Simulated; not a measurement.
# TiO2: deformation potentials from strained cells

Aim: how do the band edges of TiO2 move and split under small strains? The cell was relaxed beforehand at this level; its volume lies 3.5 % under that of the starting entry.

Main program and level: unnamed code; DFT PBEsol, scalar-relativistic, plane waves, PAW; PAW set soft_1.

## (1) The starting structure

It takes space group Pa-3 (No. 205, cubic). The conventional cell has a = 4.844 Å, b = 4.844 Å, c = 4.844 Å, α = 90.00°, β = 90.00°, γ = 90.00°. Nearest to Ti lie 6 O at 1.98 Å. Nearest to O lie 3 Ti at 1.98 Å. Farther neighbours and most contacts between anions are not listed.

As a file:

```cif
data_structure
_symmetry_space_group_name_H-M 'P 1'
_symmetry_Int_Tables_number 1
_cell_length_a 4.8440
_cell_length_b 4.8440
_cell_length_c 4.8440
_cell_angle_alpha 90.000
_cell_angle_beta 90.000
_cell_angle_gamma 90.000
_cell_volume 113.66
loop_
_atom_site_label
_atom_site_type_symbol
_atom_site_fract_x
_atom_site_fract_y
_atom_site_fract_z
_atom_site_occupancy
Ti1 Ti 0.50000 0.50000 0.00000 1
Ti2 Ti 0.50000 0.00000 0.50000 1
Ti3 Ti 0.00000 0.50000 0.50000 1
Ti4 Ti 0.00000 0.00000 0.00000 1
O5 O 0.15915 0.84085 0.34085 1
O6 O 0.84085 0.34085 0.15915 1
O7 O 0.34085 0.15915 0.84085 1
O8 O 0.65915 0.65915 0.65915 1
O9 O 0.84085 0.15915 0.65915 1
O10 O 0.15915 0.65915 0.84085 1
O11 O 0.65915 0.84085 0.15915 1
O12 O 0.34085 0.34085 0.34085 1
```

## (2) Tighter thresholds

The runs that follow take small differences, which need a base closer to rest than an ordinary relaxation gives.

input.yaml reads:

```yaml
crystal:
  lattice:
    - [4.8439971774, 0.0, 0.0]
    - [0.0, 4.8439971774, 0.0]
    - [0.0, 0.0, 4.8439971774]
  atoms:
    - { symbol: Ti, position: [0.5, 0.5, 0.0] }
    - { symbol: Ti, position: [0.5, 0.0, 0.5] }
    - { symbol: Ti, position: [0.0, 0.5, 0.5] }
    - { symbol: Ti, position: [0.0, 0.0, 0.0] }
    - { symbol: O, position: [0.1591489933, 0.8408510067, 0.3408510067] }
    - { symbol: O, position: [0.8408510067, 0.3408510067, 0.1591489933] }
    - { symbol: O, position: [0.3408510067, 0.1591489933, 0.8408510067] }
    - { symbol: O, position: [0.6591489933, 0.6591489933, 0.6591489933] }
    - { symbol: O, position: [0.8408510067, 0.1591489933, 0.6591489933] }
    - { symbol: O, position: [0.1591489933, 0.6591489933, 0.8408510067] }
    - { symbol: O, position: [0.6591489933, 0.8408510067, 0.1591489933] }
    - { symbol: O, position: [0.3408510067, 0.3408510067, 0.3408510067] }
kpoints:
  mp_grid: { grid: [6, 6, 6] }
hamiltonian:
  xc: pbesol
  pseudopotentials: { kind: paw, paw: { folder: soft_1 }, xc_functional: pbe }
scf:
  occupations: { method: fixed }
output:
  forces: true
  stress: true
  eigenvalues: true
basis:
  ecutwfc: 600.0
relax:
  adjacent_minimum: "off"
  f_tol: 0.001
  max_steps: 60
  cell: { stress_tol: 0.01 }
```

The run is started by

```console
> dft run input.yaml --threads 8 --pin off --max-ram 16384MiB --backend cpu --events-out ev --progress --plain --runs-dir out
```

Numbers of over 12 decimals in the logs are rounded to 6 here.

The program printed:

```text
Engine: dft, aarch64-unknown-linux-gnu
Pseudopotentials: kind: paw
Pseudopotential: Ti, paw, valence charge 12, recommended cutoff 420 eV (normal), soft_1/Ti.paw
Pseudopotential: O, paw, valence charge 6, recommended cutoff 420 eV (normal), soft_1/O.paw
Functional definition: PBEsol
  exchange = pbesol_x
  correlation = pbesol_c
Crystal: 12 atoms, lattice volume = 113.661 Å³
[...]
- { symbol: O, position: [0.159162, 0.840838, 0.340838] }
    - { symbol: O, position: [0.840838, 0.340838, 0.159162] }
    - { symbol: O, position: [0.340838, 0.159162, 0.840838] }
    - { symbol: O, position: [0.659162, 0.659162, 0.659162] }
    - { symbol: O, position: [0.840838, 0.159162, 0.659162] }
    - { symbol: O, position: [0.159162, 0.659162, 0.840838] }
    - { symbol: O, position: [0.659162, 0.840838, 0.159162] }
    - { symbol: O, position: [0.340838, 0.340838, 0.340838] }
[key lines of the parts left out:]
SCF converged after 6 iterations
Free energy (F): -14396.902053 eV
Fermi energy:    10.802171 eV
P = ⅓ Tr σ = 0.0075 GPa (0.075 kbar)
```

Run time: 6 s. Hardware: 8 threads of Arm Neoverse V2, shared host; peak memory 0.92 GiB.

Little changed from the start: no atom moved by 0.005 Å and no cell edge by 0.1 %.

This step gave:

```
free energy                         : -14396.9021 eV
pressure                            : 0.007463 GPa
energy per atom                     : -1199.7418 eV
volume per atom                     : 9.473 Å³/atom
VBM k                               : 0, 0, 0
CBM k                               : -0.5, -0.5, -0.5
gap on the ground-state mesh        : 1.446 eV
direct gap on the ground-state mesh : 1.775 eV
```

## (3) Curvature at the band edges

The curvature is taken from levels at small steps around each extremum, in 13 directions and at two step lengths.

input.yaml reads:

```yaml
crystal:
  lattice:
    - [4.8441480434, 0.0, 0.0]
    - [0.0, 4.8441480434, 0.0]
    - [0.0, 0.0, 4.8441480434]
  atoms:
    - { symbol: Ti, position: [0.5, 0.5, 0.0] }
    - { symbol: Ti, position: [0.5, 0.0, 0.5] }
    - { symbol: Ti, position: [0.0, 0.5, 0.5] }
    - { symbol: Ti, position: [0.0, 0.0, 0.0] }
    - { symbol: O, position: [0.1591616911, 0.8408383089, 0.3408383089] }
    - { symbol: O, position: [0.8408383089, 0.3408383089, 0.1591616911] }
    - { symbol: O, position: [0.3408383089, 0.1591616911, 0.8408383089] }
    - { symbol: O, position: [0.6591616911, 0.6591616911, 0.6591616911] }
    - { symbol: O, position: [0.8408383089, 0.1591616911, 0.6591616911] }
    - { symbol: O, position: [0.1591616911, 0.6591616911, 0.8408383089] }
    - { symbol: O, position: [0.6591616911, 0.8408383089, 0.1591616911] }
    - { symbol: O, position: [0.3408383089, 0.3408383089, 0.3408383089] }
kpoints:
  mp_grid: { grid: [6, 6, 6] }
hamiltonian:
  xc: pbesol
  pseudopotentials: { kind: paw, paw: { folder: soft_1 }, xc_functional: pbe }
scf:
  occupations: { method: gaussian, width: 0.01 }
  n_extra_bands: 18
output:
  eigenvalues: true
  eigenstates:
    kpoints:
      - [-0.5, -0.5, -0.5]
      - [-0.493832239, -0.5, -0.5]
      - [-0.5, -0.493832239, -0.5]
      - [-0.5, -0.5, -0.493832239]
      - [-0.495638734, -0.495638734, -0.5]
      - [-0.495638734, -0.504361266, -0.5]
      - [-0.495638734, -0.5, -0.495638734]
      - [-0.495638734, -0.5, -0.504361266]
      [... 151 more points cut here ...]
basis:
  ecutwfc: 600.0
checkpoint:
  read: start.run
  write: ck
  compress: false
  write_wavefunctions: false
  write_every: 100000
```

The program printed:

```text
Warning: checkpoint.read: basis.xc_grid differs: saved 2, current 1 (points along each axis for each point of the dense box; where the key is left out runs that use forces, runs that use the stress, dielectric runs by a finite field, finite-displacement phonons, runs of phonons.displacement_patterns under a GGA or a meta-GGA, phonons by method: dfpt, dielectric runs by the response, runs on support functions, runs on [...]
[...]
--- Band table (eV; the first three rows and the last of 24) ---
  k-point 0: bands = [... 44 lower, 10.2144, 10.8022, 10.8022, 10.8022, 12.5776, 12.5776, 12.5776, 12.8545, ... 14 higher]
  k-point 1: bands = [... 44 lower, 10.0070, 10.6050, 10.6881, 10.6921, 12.7322, 12.7461, 12.7494, 12.9060, ... 14 higher]
  k-point 2: bands = [... 44 lower, 9.6721, 10.4141, 10.5106, 10.6169, 12.9891, 12.9947, 13.0046, 13.0330, ... 14 higher]
  k-point 23: bands = [... 44 lower, 9.4496, 9.4496, 9.4496, 9.4496, 12.2478, 12.2478, 12.2478, 12.2478, ... 14 higher]
[key lines of the parts left out:]
SCF converged after 6 iterations
Free energy (F): -14396.902079 eV
Fermi energy:    11.525000 eV
```

The job ended after 11 s (8 threads; peak memory 1.4 GiB; 84 s of CPU time).

Numbers from this step:

```
gap                             : 1.446 eV
least direct gap at the extrema : 1.775 eV
```

Principal masses from central differences at 0.008 and 0.03 1/Å; none where several bands meet, where no mass tensor could be fitted or where the gap at the point is too small for a parabola. Band extrema:

```csv
band,point,k1,k2,k3,valleys in the zone,degeneracy,E - E_VBM (eV),direct gap there (eV),m1 (m_e),m2 (m_e),m3 (m_e),DOS mass of one valley (m_e),conductivity mass (m_e),non-parabolicity (1/eV)
conduction,R,-0.5,-0.5,-0.5,1,4,1.446,2.798,-,-,-,-,-,-
conduction,Γ,0,0,0,1,3,1.775,1.775,-,-,-,-,-,-
valence,Γ,0,0,0,1,3,0,1.775,-,-,-,-,-,-
```

The refined gap is 1.446 eV, within a few meV of the value on the ground-state mesh. The valence top is threefold here, which spin–orbit coupling would split.

## (4) Strained cell: uniform, +0.5 %

Uniform scaling of the cell gives the volume potentials and the stiffness against it.

The cell differs from the one that the last finished run ended in (a 4.844 → 4.868 Å, b 4.844 → 4.868 Å, c 4.844 → 4.868 Å).

input.yaml reads:

```yaml
crystal:
  lattice:
    - [4.8683687837, 0.0, 0.0]
    - [0.0, 4.8683687837, 0.0]
    - [0.0, 0.0, 4.8683687837]
  atoms:
    - { symbol: Ti, position: [0.5, 0.5, 0.0] }
    - { symbol: Ti, position: [0.5, 0.0, 0.5] }
    - { symbol: Ti, position: [0.0, 0.5, 0.5] }
    - { symbol: Ti, position: [0.0, 0.0, 0.0] }
    - { symbol: O, position: [0.1591616911, 0.8408383089, 0.3408383089] }
    - { symbol: O, position: [0.8408383089, 0.3408383089, 0.1591616911] }
    - { symbol: O, position: [0.3408383089, 0.1591616911, 0.8408383089] }
    - { symbol: O, position: [0.6591616911, 0.6591616911, 0.6591616911] }
    - { symbol: O, position: [0.8408383089, 0.1591616911, 0.6591616911] }
    - { symbol: O, position: [0.1591616911, 0.6591616911, 0.8408383089] }
    - { symbol: O, position: [0.6591616911, 0.8408383089, 0.1591616911] }
    - { symbol: O, position: [0.3408383089, 0.3408383089, 0.3408383089] }
kpoints:
  mp_grid: { grid: [4, 4, 4] }
hamiltonian:
  xc: pbesol
  pseudopotentials: { kind: paw, paw: { folder: soft_1 }, xc_functional: pbe }
scf:
  occupations: { method: gaussian, width: 0.01 }
  n_extra_bands: 14
output:
  forces: true
  stress: true
  eigenvalues: true
  eigenstates: { kpoints: [[0.5, 0.5, 0.5], [0.0, 0.0, 0.0], [0.0, 0.0, 0.0]] }
  write_potential: true
  volumetric_format: npy
basis:
  ecutwfc: 600.0
relax:
  adjacent_minimum: "off"
  f_tol: 0.002
  max_steps: 30
```

The program printed:

```text
[...]
- { symbol: O, position: [0.159632, 0.840368, 0.340368] }
    - { symbol: O, position: [0.840368, 0.340368, 0.159632] }
    - { symbol: O, position: [0.340368, 0.159632, 0.840368] }
    - { symbol: O, position: [0.659632, 0.659632, 0.659632] }
    - { symbol: O, position: [0.840368, 0.159632, 0.659632] }
    - { symbol: O, position: [0.159632, 0.659632, 0.840368] }
    - { symbol: O, position: [0.659632, 0.840368, 0.159632] }
    - { symbol: O, position: [0.340368, 0.340368, 0.340368] }
[key lines of the parts left out:]
SCF converged after 6 iterations
Free energy (F): -14396.880377 eV
Fermi energy:    11.269875 eV
P = ⅓ Tr σ = -3.7926 GPa (-37.926 kbar)
```

It took 3.7 s on 8 threads; peak memory 0.86 GiB.

No atom moved by 0.005 Å in the relaxation.

A gap read on the k-mesh alone can miss the band edges.

From the run's Fermi level; bands 1 to 48 are filled. Levels at the listed points:

```
 k1   k2   k3  band 46 (eV)  band 47 (eV)  band 48 (eV)  band 49 (eV)  band 50 (eV)  band 51 (eV)
0.5  0.5  0.5        -2.045        -2.045        -2.045        0.7147        0.7147        0.7147
  0    0    0       -0.7147       -0.7147       -0.7147         1.036         1.036         1.036
  0    0    0       -0.7147       -0.7147       -0.7147         1.036         1.036         1.036
```

The pressure is -3.79 GPa.

## (5) Strained cell: uniform, -0.5 %

The same strain reversed: the difference of the two runs gives the linear term.

The cell differs from the one that the last finished run ended in (a 4.868 → 4.820 Å, b 4.868 → 4.820 Å, c 4.868 → 4.820 Å).

input.yaml, as its differences from that of step 4:

```diff
@@ -2,5 +2,5 @@
   lattice:
-    - [4.8683687837, 0.0, 0.0]
-    - [0.0, 4.8683687837, 0.0]
-    - [0.0, 0.0, 4.8683687837]
+    - [4.8199273032, 0.0, 0.0]
+    - [0.0, 4.8199273032, 0.0]
+    - [0.0, 0.0, 4.8199273032]
   atoms:
```

The program printed:

```text
[...]
Crystal: 12 atoms, lattice volume = 111.975 Å³
Basis set: ecut = 600 eV, 3743 PW (Γ), exchange–correlation on 80×80×80 points (8 copies of the dense FFT grid, shifted against one another)
Bands: 62, of which v1, the nominal top of the filled ones, is band 48 counted from 1 (47 counted from 0)
Symmetry: 24 space group operations
[...]
- { symbol: O, position: [0.158655, 0.841345, 0.341345] }
    - { symbol: O, position: [0.841345, 0.341345, 0.158655] }
    - { symbol: O, position: [0.341345, 0.158655, 0.841345] }
    - { symbol: O, position: [0.658655, 0.658655, 0.658655] }
    - { symbol: O, position: [0.841345, 0.158655, 0.658655] }
    - { symbol: O, position: [0.158655, 0.658655, 0.841345] }
    - { symbol: O, position: [0.658655, 0.841345, 0.158655] }
    - { symbol: O, position: [0.341345, 0.341345, 0.341345] }
[key lines of the parts left out:]
SCF converged after 6 iterations
Free energy (F): -14396.879541 eV
Fermi energy:    11.784816 eV
P = ⅓ Tr σ = 4.0803 GPa (40.803 kbar)
```

Elapsed: 3.6 s, on 8 threads; peak memory 0.84 GiB.

No atom moved by 0.005 Å in the relaxation.

From the run's Fermi level; bands 1 to 48 are filled. Levels at the listed points:

| k1 | k2 | k3 | band 46 (eV) | band 47 (eV) | band 48 (eV) | band 49 (eV) | band 50 (eV) | band 51 (eV) |
| --- | --- | --- | --- | --- | --- | --- | --- | --- |
| 0.5 | 0.5 | 0.5 | -2.105 | -2.105 | -2.105 | 0.7295 | 0.7295 | 0.7295 |
| 0 | 0 | 0 | -0.7295 | -0.7295 | -0.7295 | 1.068 | 1.068 | 1.068 |
| 0 | 0 | 0 | -0.7295 | -0.7295 | -0.7295 | 1.068 | 1.068 | 1.068 |

The pressure is 4.08 GPa.

## (6) Strained cell: along z, +0.5 %

A stretch along z lowers the symmetry: it can split degenerate edges and shift valleys on the z axis against those on x and y.

The cell differs from the one that the last finished run ended in (a 4.820 → 4.844 Å, b 4.820 → 4.844 Å, c 4.820 → 4.868 Å).

input.yaml, as its differences from that of step 5:

```diff
@@ -2,5 +2,5 @@
   lattice:
-    - [4.8199273032, 0.0, 0.0]
-    - [0.0, 4.8199273032, 0.0]
-    - [0.0, 0.0, 4.8199273032]
+    - [4.8441480434, 0.0, 0.0]
+    - [0.0, 4.8441480434, 0.0]
+    - [0.0, 0.0, 4.8683687837]
   atoms:
```

The program printed:

```text
[...]
Crystal: 12 atoms, lattice volume = 114.240 Å³
Basis set: ecut = 600 eV, 3823 PW (Γ), exchange–correlation on 80×80×80 points (8 copies of the dense FFT grid, shifted against one another)
Bands: 62, of which v1, the nominal top of the filled ones, is band 48 counted from 1 (47 counted from 0)
Symmetry: 8 space group operations
[...]
- { symbol: O, position: [0.158900, 0.840530, 0.340430] }
    - { symbol: O, position: [0.841100, 0.340530, 0.159570] }
    - { symbol: O, position: [0.341100, 0.159470, 0.840430] }
    - { symbol: O, position: [0.658900, 0.659470, 0.659570] }
    - { symbol: O, position: [0.841100, 0.159470, 0.659570] }
    - { symbol: O, position: [0.158900, 0.659470, 0.840430] }
    - { symbol: O, position: [0.658900, 0.840530, 0.159570] }
    - { symbol: O, position: [0.341100, 0.340530, 0.340430] }
[key lines of the parts left out:]
SCF converged after 6 iterations
Free energy (F): -14396.897114 eV
Fermi energy:    11.444045 eV
P = ⅓ Tr σ = -1.2840 GPa (-12.840 kbar)
```

Elapsed: 7.8 s, on 8 threads; peak memory 0.95 GiB; 58 s of CPU time.

No atom moved by 0.005 Å in the relaxation.

From the run's Fermi level; bands 1 to 48 are filled. Levels at the listed points:

```csv
k1,k2,k3,band 46 (eV),band 47 (eV),band 48 (eV),band 49 (eV),band 50 (eV),band 51 (eV)
0.5,0.5,0.5,-2.069,-2.069,-2.069,0.7154,0.7154,0.7154
0,0,0,-0.7408,-0.7164,-0.7153,1.027,1.047,1.052
0,0,0,-0.7408,-0.7164,-0.7153,1.027,1.047,1.052
```

## (7) Strained cell: along z, -0.5 %

The same strain reversed: the difference of the two runs gives the linear term.

The cell differs from the one that the last finished run ended in (c 4.868 → 4.820 Å).

input.yaml, as its differences from that of step 6:

```diff
@@ -4,3 +4,3 @@
     - [0.0, 4.8441480434, 0.0]
-    - [0.0, 0.0, 4.8683687837]
+    - [0.0, 0.0, 4.8199273032]
   atoms:
```

The program printed:

```text
[...]
Crystal: 12 atoms, lattice volume = 113.103 Å³
Basis set: ecut = 600 eV, 3775 PW (Γ), exchange–correlation on 80×80×80 points (8 copies of the dense FFT grid, shifted against one another)
Bands: 62, of which v1, the nominal top of the filled ones, is band 48 counted from 1 (47 counted from 0)
Symmetry: 8 space group operations
[...]
- { symbol: O, position: [0.159409, 0.841152, 0.341305] }
    - { symbol: O, position: [0.840591, 0.341152, 0.158695] }
    - { symbol: O, position: [0.340591, 0.158848, 0.841305] }
    - { symbol: O, position: [0.659409, 0.658848, 0.658695] }
    - { symbol: O, position: [0.840591, 0.158848, 0.658695] }
    - { symbol: O, position: [0.159409, 0.658848, 0.841305] }
    - { symbol: O, position: [0.659409, 0.841152, 0.158695] }
    - { symbol: O, position: [0.340591, 0.341152, 0.341305] }
[key lines of the parts left out:]
SCF converged after 6 iterations
Free energy (F): -14396.897009 eV
Fermi energy:    11.619920 eV
P = ⅓ Tr σ = 1.3382 GPa (13.382 kbar)
```

Run time: 7.7 s. Hardware: 8 threads; peak memory 0.95 GiB; 58 s of CPU time.

No atom moved by 0.005 Å in the relaxation.

From the run's Fermi level; bands 1 to 48 are filled. Levels at the listed points:

```
 k1   k2   k3  band 46 (eV)  band 47 (eV)  band 48 (eV)  band 49 (eV)  band 50 (eV)  band 51 (eV)
0.5  0.5  0.5        -2.094        -2.094        -2.094        0.7161        0.7161        0.7161
  0    0    0       -0.7424       -0.7415        -0.716         1.038         1.044         1.064
  0    0    0       -0.7424       -0.7415        -0.716         1.038         1.044         1.064
```

## (8) Strained cell: shear along [111], +0.5 %

A shear along [111] gives the trigonal potential and C44. The ions follow it, since the sublattices can shift against each other.

The cell differs from the one that the last finished run ended in (c 4.820 → 4.844 Å, α 90.0 → 89.4°, β 90.0 → 89.4°, γ 90.0 → 89.4°).

input.yaml, as its differences from that of step 7:

```diff
@@ -2,5 +2,5 @@
   lattice:
-    - [4.8441480434, 0.0, 0.0]
-    - [0.0, 4.8441480434, 0.0]
-    - [0.0, 0.0, 4.8199273032]
+    - [4.8441480434, 0.0242207402, 0.0242207402]
+    - [0.0242207402, 4.8441480434, 0.0242207402]
+    - [0.0242207402, 0.0242207402, 4.8441480434]
   atoms:
```

The program printed:

```text
[...]
Crystal: 12 atoms, lattice volume = 113.663 Å³
Basis set: ecut = 600 eV, 3791 PW (Γ), exchange–correlation on 80×80×80 points (8 copies of the dense FFT grid, shifted against one another)
Bands: 62, of which v1, the nominal top of the filled ones, is band 48 counted from 1 (47 counted from 0)
Symmetry: 6 space group operations
[...]
- { symbol: O, position: [0.160341, 0.841629, 0.340306] }
    - { symbol: O, position: [0.841629, 0.340306, 0.160341] }
    - { symbol: O, position: [0.340306, 0.160341, 0.841629] }
    - { symbol: O, position: [0.658510, 0.658510, 0.658510] }
    - { symbol: O, position: [0.839659, 0.158371, 0.659694] }
    - { symbol: O, position: [0.158371, 0.659694, 0.839659] }
    - { symbol: O, position: [0.659694, 0.839659, 0.158371] }
    - { symbol: O, position: [0.341490, 0.341490, 0.341490] }
[key lines of the parts left out:]
SCF converged after 6 iterations
Free energy (F): -14396.890465 eV
Fermi energy:    11.517603 eV
P = ⅓ Tr σ = 0.0488 GPa (0.488 kbar)
```

Wall time 5.6 s (8 threads); peak memory 0.86 GiB; 41 s of CPU time.

From the run's Fermi level; bands 1 to 48 are filled. Levels at the listed points:

```
 k1   k2   k3  band 46 (eV)  band 47 (eV)  band 48 (eV)  band 49 (eV)  band 50 (eV)  band 51 (eV)
0.5  0.5  0.5        -2.084         -2.06        -2.027        0.6943        0.6943        0.7667
  0    0    0       -0.7548       -0.6943       -0.6943         1.043         1.068         1.068
  0    0    0       -0.7548       -0.6943       -0.6943         1.043         1.068         1.068
```

[end of part 1 of 2]

[Launcher and loader lines and one remark on files are left out of these logs.]

[Logs are printed without paths, hosts, clocks, repeated set-up lines and the standing remarks that a program may print on its own settings, such as how far it seeks lower states.]

[Hosts, paths, dates, database ids (printed as entryN), source tags and the programs' standing remarks are cut or masked in the printed files.]
